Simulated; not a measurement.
# Thermal expansion of gallium phosphide at 20 GPa from the Anderson-Grüneisen relation

Volumes of GaP measured in a heated pressure cell must be corrected for thermal expansion, which is much harder to measure under load than at ambient pressure. The question is how much a hydrostatic pressure of 20 GPa lowers the volume expansion coefficient at 300 K, if only zero-pressure thermal data and the compressed volume are known. The first attempt below contains an error, which a later check brings to light and which is then corrected.

## From a mixed derivative to a power law

The volume expansion coefficient and the isothermal bulk modulus are both slopes of $\ln V(T,P)$:

$$\alpha=\left(\frac{\partial \ln V}{\partial T}\right)_P,\qquad \frac{1}{B_T}=-\left(\frac{\partial \ln V}{\partial P}\right)_T .$$

The order of differentiation does not matter, so

$$\left(\frac{\partial\alpha}{\partial P}\right)_T=-\left(\frac{\partial (1/B_T)}{\partial T}\right)_P=\frac{1}{B_T^2}\left(\frac{\partial B_T}{\partial T}\right)_P .$$

The Anderson-Grüneisen parameter is defined as

$$\delta_T=-\frac{1}{\alpha B_T}\left(\frac{\partial B_T}{\partial T}\right)_P .$$

Dividing the previous equation by $\alpha$ gives $(\partial\ln\alpha/\partial P)_T=-\delta_T/B_T$. Dividing this by $(\partial\ln V/\partial P)_T=-1/B_T$ gives

$$\left(\frac{\partial\ln\alpha}{\partial\ln V}\right)_T=\delta_T .$$

Up to here everything is exact. The first approximation is to hold $\delta_T$ at its zero-pressure value during compression:

$$\int_{\alpha_0}^{\alpha}d\ln\alpha'=\delta_T\int_{V_0}^{V}d\ln V'\quad\Rightarrow\quad \alpha=\alpha_0\left(\frac{V}{V_0}\right)^{\delta_T}.$$

If $B_T$ is also held constant, $\ln(V/V_0)=-\int_0^P dP'/B_T=-P/B_T$. Expanding the resulting exponential to first order gives

$$\alpha_{\rm lin}=\alpha_0\left(1-\frac{\delta_T P}{B_T}\right),$$

which requires $\delta_T P/B_T\ll 1$.

## First attempt

All material data are computed. Starting structures of one or more of the runs came from the Crystallography Open Database.

| quantity | symbol | value | unit | origin |
| --- | --- | --- | --- | --- |
| volume expansion coefficient at 300 K, zero pressure | $\alpha_0$ | 20.50 | 10⁻⁶/K | computed [1] |
| isothermal bulk modulus at 300 K | $B_T$ | 67.98 | GPa | computed [1] |
| the same at 250 K | $B_{250}$ | 68.44 | GPa | computed [1] |
| the same at 350 K | $B_{350}$ | 67.50 | GPa | computed [1] |
| cell volume at 300 K, zero pressure | $V_0$ | 43.218 | Å³ | computed [1] |
| cell volume at 300 K and 20 GPa | $V$ | 35.675 | Å³ | computed [1] |
| pressure | $P$ | 20 | GPa | chosen condition (set in the run) |

[1] Computed: unnamed code, DFT RPBE, scalar-relativistic, plane waves, PAW.

The moduli at 250 and 350 K give the temperature derivative at 300 K:

$$\frac{\partial B_T}{\partial T}=\frac{67.50-68.44}{100}\ \frac{\text{GPa}}{\text{K}}\times10^3\ \frac{\text{MPa}}{\text{GPa}}=-9.40\ \text{MPa/K}.$$

A cubic crystal expands equally along its three axes, and its expansion is commonly quoted per unit length, as one third of the volume coefficient. With that coefficient,

$$\delta_T=\frac{9.40\times10^{-3}\ \text{GPa/K}}{(20.50/3)\times10^{-6}\ \text{K}^{-1}\times 67.98\ \text{GPa}}=20.24 .$$

The compression is

$$\frac{V}{V_0}=\frac{35.675\ \text{Å}^3}{43.218\ \text{Å}^3}=0.82547,$$

and the power law gives

$$\alpha(P)=20.50\times10^{-6}\ \text{K}^{-1}\times0.82547^{20.24}=0.422\times10^{-6}\ \text{K}^{-1}.$$

## A check on the exponent

With $B'=(\partial B_T/\partial P)_T$, the chain rule gives $(\partial\ln B_T/\partial\ln V)_T=-B'$, and therefore

$$\left(\frac{\partial\ln(\alpha B_T)}{\partial\ln V}\right)_T=\delta_T-B' .$$

The product $\alpha B_T$ is the rise of pressure per kelvin at fixed volume. In many solids it depends only weakly on volume, so that $\delta_T$ lies near $B'$, which is roughly 4 to 5. An exponent of 20.24 would make $\alpha B_T$ vary as about the sixteenth power of the volume. That is not forbidden, but it is reason enough to go back over the step.

The fault is the division by three. The identity was derived from $\ln V$, so the $\alpha$ in the definition of $\delta_T$ is the volume coefficient. Units cannot reveal the slip, because both coefficients are in K⁻¹. The factor of three would cancel in the ratio $\alpha/\alpha_0$, but it does not cancel in $\delta_T$, where $\alpha$ stands alone against the derivative of the modulus.

## The corrected values

$$\delta_T=\frac{9.40\times10^{-3}\ \text{GPa/K}}{20.50\times10^{-6}\ \text{K}^{-1}\times67.98\ \text{GPa}}=6.75$$

$$\alpha(P)=20.50\times10^{-6}\ \text{K}^{-1}\times0.82547^{6.75}=5.62\times10^{-6}\ \text{K}^{-1}$$

$$\alpha_{\rm lin}=20.50\times10^{-6}\ \text{K}^{-1}\left(1-\frac{6.75\times20.00}{67.98}\right)=-20.2\times10^{-6}\ \text{K}^{-1}$$

The linear law is outside its range: its supposedly small term is about 2.

## What the full calculation implies

The reference is a quasi-harmonic calculation at 20 GPa with the same functional, based on phonons computed at several volumes near the compressed one.

The runs behind the computed values (settings):

| task | program | k mesh | q mesh or supercell | cutoff | occupations | volume an atom (Å³) | gap on the mesh (eV) |
| --- | --- | --- | --- | --- | --- | --- | --- |
| phonons by linear response | unnamed code | 8×8×8 | 4×4×4 | 487.2 eV | fixed | 21.427 | 1.49 |
| phonons by linear response | unnamed code | 8×8×8 | 4×4×4 | 487.2 eV | fixed | 17.800 | 1.44 |

It gives $1.34\times10^{-6}$ K⁻¹. Solving the power law for the exponent that joins this value to $\alpha_0$ gives

$$\bar\delta=\frac{\ln(1.34/20.50)}{\ln 0.82547}=14.2 .$$

By the exact identity, this is the average of $\delta_T$ over $\ln V$ along the compression.

| step | symbol | value | unit |
| --- | --- | --- | --- |
| temperature derivative of the bulk modulus | $\partial B_T/\partial T$ | −9.40 | MPa/K |
| Anderson-Grüneisen parameter | $\delta_T$ | 6.75 | – |
| compression | $V/V_0$ | 0.82547 | – |
| expansion under pressure, power law | $\alpha(P)$ | 5.62 | 10⁻⁶/K |
| expansion under pressure, linear in P | $\alpha_{\rm lin}$ | −20.2 | 10⁻⁶/K |
| mean exponent that the two full calculations imply | $\bar\delta$ | 14.2 | – |

| quantity | this estimate | held against | unit | estimate less reference |
| --- | --- | --- | --- | --- |
| power law, against the full quasi-harmonic calculation at 20 GPa | 5.62 | 1.34 (a) | 10⁻⁶/K | +4.28 (+319 %) |
| linear law, against the same | −20.2 | 1.34 (a) | 10⁻⁶/K | −21.5 |

(a) Full calculation, as in [1].

The power law lowers the expansion by about 73 %, the full calculation by about 93 %. The estimate catches most of the fall but leaves a coefficient about four times too large. The linear law even has the wrong sign.

## Why the power law falls short

The starting expansion and both volumes are common to the estimate and the reference, so the comparison tests the exponent. Rounding of the moduli changes $\delta_T$ by only about 1 %. To reach $\bar\delta$, the modulus would have to fall by about 2 GPa between 250 and 350 K, instead of 0.94 GPa. So $\delta_T$ must rise strongly under compression, and the full calculation shows that it does: evaluated from the moduli and the expansion at 20 GPa, it is about 70.

Such a rise is expected in this structure. In tetrahedral semiconductors, transverse acoustic modes near the zone boundary soften on compression and contribute negatively to the expansion. As their frequencies fall, a given change in squared frequency becomes a larger relative change, and the negative contribution grows. The total then approaches zero as a difference of opposing terms, and its logarithmic slope steepens. A power law with a fixed exponent cannot follow this, nor can it ever change sign. The full calculation supports this picture: at 20 GPa the expansion is negative at low temperatures, where mainly the softest modes are excited, while at zero pressure it is positive there. The share of each mode is not separated here.

The reference has its own weakness. Its small value is sensitive to the modest 4×4×4 q mesh and to the missing quadrupole term in the phonon interpolation. An error of $0.5\times10^{-6}$ K⁻¹ would move $\bar\delta$ by about 2. To remove the whole miss, the error would have to be $4.28\times10^{-6}$ K⁻¹; a denser q mesh would show how much of the miss comes from the mesh.

For real GaP there is a further doubt. RPBE tends to make crystals too soft, which overstates the compression at a given pressure and, at a fixed exponent, the fall in expansion. The result also applies only to the zinc-blende phase, which gives way to a denser metallic phase at pressures of this order.

## Use in a heated pressure cell

Suppose a volume measured at 20 GPa and 400 K is to be reduced to 300 K. With its 300 K coefficient held constant over this interval, the power law gives a relative correction of roughly 0.06 %. The full calculation, in which the coefficient rises with temperature, gives roughly 0.02 %. For a compressed modulus of roughly 150 GPa, the difference corresponds to about 0.05 GPa. An experiment whose pressure is known to a few tenths of a GPa can bear that error, but the power law gains nothing here: leaving the correction out altogether would come closer to the full calculation. Nor is the power law adequate for finding the pressure at which the expansion vanishes, or for deriving a Grüneisen parameter of the compressed crystal, where the fourfold error enters in full.

Measured cost of this study's runs, whether or not they are used above (RPBE, GaP, 2 atoms, k-mesh 8×8×8), on shared hosts:

| run | cutoff | q-mesh | hardware | runs | wall time |
| --- | --- | --- | --- | --- | --- |
| cell relaxation | 420 eV | – | 4 threads of Arm Neoverse V2 | 2 | 1.4 to 3.2 s each |
| DFPT phonons and thermal expansion | 487.2 eV | 4×4×4 | 4 threads of Arm Neoverse V2 | 1 | 7.8 min |
| cell relaxation | 420 eV | – | 4 threads of Intel Xeon 6975P-C (Granite Rapids) | 1 | 2.8 s |
| DFPT phonons and thermal expansion | 487.2 eV | 4×4×4 | 4 threads of Intel Xeon 6975P-C (Granite Rapids) | 1 | 3.6 min |
